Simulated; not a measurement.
**Sensitivity of the G0W0 gap of NaNbO3 (Lueshite)**

Aim: change settings of a G0W0 run on NaNbO3 (Lueshite) and see what moves.

Main program and level: unnamed code; G0W0 on LDA, plane waves, PAW.

The database entry behind the starting cell is an old determination (1925), so it need not match the best structure at ambient conditions.

### Step 1. Set-up

The structure is cubic, space group Pm-3m (No. 221). The conventional cell has a = 3.906 Å, b = 3.906 Å, c = 3.906 Å, α = 90.00°, β = 90.00°, γ = 90.00°. Nearest to Na lie 12 O at 2.76 Å. Nearest to Nb lie 6 O at 1.95 Å. O has 2 Nb at 1.95 Å and 4 Na at 2.76 Å nearest. Farther neighbours and most contacts between anions are not listed.

The cell and positions come from the Crystallography Open Database and are kept as given unless a step says otherwise. The default PAW set here is soft_2. Its files were made with PBE.

### Step 2. The base run: 4×4×4 mesh, 219 empty bands, screening to 138 eV

Now the one-shot GW correction: screening in the RPA, then the self-energy of the levels asked for.

Contents of input.yaml:

```yaml
crystal:
  lattice:
    - [3.906, 0.0, 0.0]
    - [0.0, 3.906, 0.0]
    - [0.0, 0.0, 3.906]
  atoms:
    - { symbol: Na, position: [0.0, 0.0, 0.0] }
    - { symbol: Nb, position: [0.5, 0.5, 0.5] }
    - { symbol: O, position: [0.5, 0.5, 0.0] }
    - { symbol: O, position: [0.0, 0.5, 0.5] }
    - { symbol: O, position: [0.5, 0.0, 0.5] }
kpoints:
  mp_grid: { grid: [4, 4, 4] }
hamiltonian:
  xc: lda
scf:
  occupations: { method: fixed }
gw:
  n_empty_bands: 219
  ecut_chi: 138
  qp_bands: [v2, c2]
  qp_kpoints: band_edges
  screening: { model: contour_deformation }
```

The run is started by

```
> dft run input.yaml --threads 2 --pin off --max-ram 92160MiB --backend cuda --events-out ev --progress --plain --runs-dir out --devices 1 --max-vram 13GiB  # rebuilt from the run's record
```

Numbers of over 12 decimals in the logs are rounded to 6 here.

The program printed:

```text
GPUs: using 1 of 1 available (devices: 1).
Engine: dft, x86_64-unknown-linux-gnu
Pseudopotentials: kind: paw
Pseudopotential: Na, paw, valence charge 9, recommended cutoff 420 eV (normal), Na.paw
Pseudopotential: Nb, paw, valence charge 13, recommended cutoff 420 eV (normal), Nb.paw
Pseudopotential: O, paw, valence charge 6, recommended cutoff 420 eV (normal), O.paw
Functional definition: SPW92
  exchange = slater_x
  correlation = pw_c
device memory: the entry about to start is reckoned to put 0.6 GiB on a device that reports 58.3 GiB free (of which the cap on the GPU budget leaves the run 13.0 GiB)
GPU FFT provider: cuFFT
GPU libraries: cuBLAS 13.8.2, cuFFT 12.4.0, cuSOLVER 12.3.4
Crystal: 5 atoms, lattice volume = 59.593 Å³
Basis set: ecut = 420 eV, 1189 PW (Γ)
Bands: 25, of which v1, the nominal top of the filled ones, is band 20 counted from 1 (19 counted from 0)
Symmetry: 48 space group operations
Space group: Pm-3m (ITA 221), of the structure as read, at distance tolerance 3.9e-5 Å
k-points: 10 of 64
Non-local potential: Na, projectors of the file, l = 0: 3, l = 1: 2, l = 2: 1
Non-local potential: Nb, projectors of the file, l = 0: 3, l = 1: 2, l = 2: 2, l = 3: 1
Non-local potential: O, projectors of the file, l = 0: 2, l = 1: 2, l = 2: 1
PAW form: soft (Blöchl's): semilocal exchange-correlation on the pseudo side does not see the compensation charge
PAW frozen core: Na, regenerated for the run's functional, and the local potential with it (the file was generated under x = pbe(κ = 0.804, μ = 0.219515), c = pbe(β = 0.066725))
PAW frozen core: Nb, regenerated for the run's functional, and the local potential with it (the file was generated under x = pbe(κ = 0.804, μ = 0.219515), c = pbe(β = 0.066725))
PAW frozen core: O, regenerated for the run's functional, and the local potential with it (the file was generated under x = pbe(κ = 0.804, μ = 0.219515), c = pbe(β = 0.066725))
PAW one-centre angular grid: Na, 110 points (default); XC on 64 Gauss nodes
PAW one-centre angular grid: Nb, 590 points (default); XC on 64 Gauss nodes
PAW one-centre angular grid: O, 110 points (default); XC on 64 Gauss nodes
Initial density: superposition of atomic densities (neutral atoms: chi_scale 0, normalization atom), corrected by the library's trained network
Initial wavefunctions: pseudopotential atomic-orbital guess
GPU buffer pool allocated for 19683 grid points (all kernels)
GPU transforms: local potential and band sums: pruned to the plane-wave sphere, on 25×27×27
Functional: x = slater, c = lda
SCF iter   1: F=—  HF=-7580.148028 eV  |F-HF|=—  |Δ(HF+E_count)|=         —  Δρ=1.75e-2  dr2=1.62e-1  ethr=1.77e-3  ⟨swp⟩=4.4  Hψ=1048  notcnv=0  defer=21
[...]
E_vxc        = -543.766020  (∫ρ·V_xc dr)
  E_paw        = -3649.674347  (= ΣΔE_a)
  E_vpaw       = -259.906918  (= ΣTr[D̂ρ^β])
  E_aug_tail   = 0.007500  (compensation charges beyond the density's cutoff)
  E_ewald      = -2880.783380
  E_core_change = 0.857349  (= ΣΔE_core)
  E_smearing   = -0.000000  (= −TS)
  E_closure    = -0.000000  (closes the sum)
  Σ components = -7580.105888   (vs F -7580.105888, Δ=0.00e0)
--- Band table (eV; the first three rows and the last of 10) ---
  k-point 0: bands = [... 16 lower, 6.2798, 6.7086, 6.7086, 6.7086, 9.1125, 9.1125, 9.1125, 12.1774, ... 1 higher]
  k-point 1: bands = [... 16 lower, 5.6114, 6.0734, 6.6229, 6.6229, 9.1556, 10.6801, 10.6801, 13.2166, ... 1 higher]
  k-point 2: bands = [... 16 lower, 5.3518, 5.8791, 6.6168, 6.6168, 9.1996, 12.0141, 12.0141, 13.6171, ... 1 higher]
  k-point 9: bands = [... 16 lower, 2.8458, 7.4615, 7.4615, 7.4615, 13.2990, 13.2990, 13.2990, 14.6341, ... 1 higher]
--- G₀W₀: contour deformation, 7 samples at zero and on the imaginary axis and 2 off it, 64 q-points, 219 empty bands' worth ---
  eigenvalues of the whole cell's RPA ε∞ on this k-mesh (on a slab, of 1 + 4πα/V) = 6.7963, 6.7963, 6.7963; static W/v taken at q = 0 is 0.147139
  bands read: the sum over 239 bands ends inside a degenerate multiplet in 3 slots, whose members it reads at an even weight; the widest, k=0: bands 239 to 241 (counted from 1) at 1/3 each
  gw.qp_kpoints: band_edges: 7 of 10 stored k-points solved, in 1 pass; an edge of the gap read off the rows below is read off those points alone
    valence top: of the k-points left out ik 4 came nearest to being solved in a further pass, in band 20 (counted from 1, as in the quasiparticle table): it holds the edge there only if its correction is more favourable than any solved in that band by at least 0.599 eV; those differ by 0.040 eV
    conduction bottom: of the k-points left out ik 3 came nearest to being solved in a further pass, in band 21 (counted from 1, as in the quasiparticle table): it holds the edge there only if its correction is more favourable than any solved in that band by at least 1.516 eV; those differ by 0.067 eV
    ik  band        ε_KS         Σx   Σc(E_QP)       V_xc       Z   E_QP_lin       E_QP  E_QP is
     0    19      6.7086   -26.8681     4.5754   -21.9981  0.7244     6.4122     6.4141  root
     0    20      6.7086   -26.8681     4.5754   -21.9981  0.7244     6.4122     6.4141  root
     0    21      9.1125   -12.6760    -5.0161   -18.7388  0.7732    10.1795    10.1591  root
     0    22      9.1125   -12.6760    -5.0161   -18.7388  0.7732    10.1795    10.1591  root
     1    19      6.6229   -26.6692     4.5848   -21.7824  0.7218     6.3188     6.3208  root
     1    20      6.6229   -26.6692     4.5848   -21.7824  0.7218     6.3188     6.3208  root
     1    21      9.1556   -12.7314    -5.0488   -18.8331  0.7725    10.2293    10.2085  root
     1    22     10.6801   -14.4540    -4.8832   -20.3924  0.7461    11.7607    11.7354  root
[...]
9    19      7.4615   -26.0648     4.5561   -21.2448  0.7135     7.1960     7.1975  root
     9    20      7.4615   -26.0648     4.5561   -21.2448  0.7135     7.1960     7.1975  root
     9    21     13.2990   -14.5903    -6.6047   -22.3090  0.6924    14.4543    14.4130  root
     9    22     13.2990   -14.5903    -6.6047   -22.3090  0.6924    14.4543    14.4130  root
[key lines of the parts left out:]
SCF converged after 7 iterations
Free energy (F): -7580.105888 eV
Fermi energy:    7.461454 eV
```

It took 6.9 s on 1 × NVIDIA H100 80GB HBM3 (shared by 6 runs) with 2 threads of AMD EPYC 7R13 (Zen 3), shared host; peak memory 1.2 GiB.

In the SCF lines HF is the Harris–Foulkes energy and dr2 the Hartree energy of the density residual, in eV; the loop may stop once dr2 is under the threshold and the program's other checks hold. Hψ counts applications of the Hamiltonian.

This step gave:

```yaml
bands_summed: 239
rpa_eps_infinity_on_this_mesh_eigenvalues: 6.796, 6.796, 6.796
plane_waves_in_the_screening_matrix: 203
q_points_in_the_mesh: 64
g0w0_gap_on_the_mesh: 2.962 eV
k_of_the_valence_top: -0.5, -0.5, -0.5
k_of_the_conduction_bottom: 0, 0, 0
starting_gap_on_the_mesh: 1.651 eV
z_at_the_valence_top: 0.7135
z_at_the_conduction_bottom: 0.7732
least_direct_g0w0_gap_on_the_computed_points: 3.745 eV
```

The gap on the mesh goes from 1.65 eV to 2.96 eV, a correction of +1.31 eV. Between the two edge states, bare exchange in place of the xc potential would open the gap by 10.88 eV, and correlation takes back 9.57 eV.

### Step 3. Variant: accuracy level

Edit input.yaml of step 2 so:

```diff
@@ -18,4 +18,4 @@
 gw:
-  n_empty_bands: 219
-  ecut_chi: 138
+  n_empty_bands: 135
+  ecut_chi: 100
   qp_bands: [v2, c2]
@@ -23 +23,2 @@
   screening: { model: contour_deformation }
+accuracy: low
```

The program printed:

```text
settings of this run that can trade accuracy for cost: accuracy: low. Do not mix this run's numbers with those of runs without the same settings; the input reference describes each key
GPUs: using 1 of 1 available (devices: 1).
[...]
GPU FFT provider: cuFFT
GPU libraries: cuBLAS 13.8.2, cuFFT 12.4.0, cuSOLVER 12.3.4
Crystal: 5 atoms, lattice volume = 59.593 Å³
Basis set: ecut = 420 eV, 1189 PW (Γ)
Bands: 25, of which v1, the nominal top of the filled ones, is band 20 counted from 1 (19 counted from 0)
[... 1 set-up line as in the run before ...]
[...]
k-points: 10 of 64
[...]
GPU buffer pool allocated for 19683 grid points (all kernels)
[...]
SCF iter   1: F=—  HF=-7580.148028 eV  |F-HF|=—  |Δ(HF+E_count)|=         —  Δρ=1.75e-2  dr2=1.62e-1  ethr=1.77e-3  ⟨swp⟩=4.4  Hψ=1048  notcnv=0  defer=21
[...]
SCF iter   7: F=-7580.105888 eV  HF=-7580.105888 eV  |F-HF|=1.04e-9  |Δ(HF+E_count)|=   1.91e-7  Δρ=4.74e-6  dr2=1.37e-8  ethr=2.50e-10  ⟨swp⟩=7.3  Hψ=775  notcnv=0
SCF 1 converged in 7 iterations: F = -7580.105888 eV  dr2 = 1.37e-8
[...]
NSCF: frozen V_eff on 10 k-points, pencils in batches of 32, up to order 100
[...]
NSCF: frozen V_eff on 10 k-points
G₀W₀ screening: q 1/10
[... further progress lines ...]
SCF converged after 7 iterations
Free energy (F): -7580.105888 eV
[...]
Internal energy: -7580.105888 eV  (E = F + TS)
E sigma→0 (E₀):  -7580.105888 eV
Fermi energy:    7.461454 eV
[...]
--- Band table (eV; the first three rows and the last of 10) ---
  k-point 0: bands = [... 16 lower, 6.2798, 6.7086, 6.7086, 6.7086, 9.1125, 9.1125, 9.1125, 12.1774, ... 1 higher]
  k-point 1: bands = [... 16 lower, 5.6114, 6.0734, 6.6229, 6.6229, 9.1556, 10.6801, 10.6801, 13.2166, ... 1 higher]
  k-point 2: bands = [... 16 lower, 5.3518, 5.8791, 6.6168, 6.6168, 9.1996, 12.0141, 12.0141, 13.6171, ... 1 higher]
  k-point 9: bands = [... 16 lower, 2.8458, 7.4615, 7.4615, 7.4615, 13.2990, 13.2990, 13.2990, 14.6341, ... 1 higher]
[...]
0    19      6.7086   -26.8681     4.7435   -21.9981  0.7270     6.5818     6.5821  root
     0    20      6.7086   -26.8681     4.7435   -21.9981  0.7270     6.5818     6.5821  root
     0    21      9.1125   -12.6760    -4.8936   -18.7388  0.7751    10.3081    10.2817  root
     0    22      9.1125   -12.6760    -4.8936   -18.7388  0.7751    10.3081    10.2817  root
     1    19      6.6229   -26.6692     4.7490   -21.7824  0.7244     6.4847     6.4851  root
     1    20      6.6229   -26.6692     4.7490   -21.7824  0.7244     6.4847     6.4851  root
     1    21      9.1556   -12.7314    -4.9256   -18.8331  0.7743    10.3588    10.3318  root
     1    22     10.6801   -14.4540    -4.7362   -20.3924  0.7491    11.9164    11.8823  root
[...]
9    19      7.4615   -26.0648     4.7132   -21.2448  0.7169     7.3544     7.3546  root
     9    20      7.4615   -26.0648     4.7132   -21.2448  0.7169     7.3544     7.3546  root
     9    21     13.2990   -14.5903    -6.4448   -22.3090  0.6957    14.6328    14.5729  root
     9    22     13.2990   -14.5903    -6.4448   -22.3090  0.6957    14.6328    14.5729  root
```

The job ended after 4.6 s (1 × NVIDIA H100 80GB HBM3 (shared by 6 runs) with 2 threads; peak memory 1.1 GiB; 6 s of CPU time).

The G0W0 gap on the mesh is 2.927 eV.

Against the base:

```csv
setting,base,variant
empty bands,219,135
screening cutoff (eV),138,100
accuracy,-,low
```

```csv
quantity,variant,base
starting gap on the mesh,1.651,1.651
G0W0 gap on the mesh,2.927,2.962
least direct G0W0 gap on the computed points,3.700,3.745
Z at the valence top,0.717,0.713
Z at the conduction bottom,0.775,0.773
```

### Step 4. Outcome

- base: 2.96 eV, 6.9 s
- accuracy level: 2.93 eV, 4.6 s

Accuracy level: the gap moves by −0.03 eV. The variant differs from the base in empty bands, screening cutoff and accuracy together, so the change can't be laid to one of them. All runs here use a coarse mesh and modest cutoffs; they test settings and are not final values. The 4×4×4 mesh is coarse for this cell (its supercell is 16 Å along the shortest edge). The RPA ε∞ on it, from the LDA start, is 6.80; such meshes misread the long-range screening, most where the gap is narrow. This is the ideal cubic cell; many perovskites, halides above all, are cubic only on average, and local tilts or off-centring can widen the gap. The many-body steps are scalar-relativistic: spin-orbit coupling is not in them.

[Paths, hosts, dates, memory and timing lines, banners, echoed tables and standing remarks are left out of the program output.]

[Logs are printed without paths, hosts, clocks, repeated set-up lines and the standing remarks that a program may print on its own settings, such as how far it seeks lower states.]

[Runs of the session that timed out or met a known fault of the program may be left out.]

[Cells called generated may have been cut or substituted from an entry of the Crystallography Open Database or the Materials Project.]

[Hosts, paths, dates, database ids (printed as entryN), source tags and the programs' standing remarks are cut or masked in the printed files.]
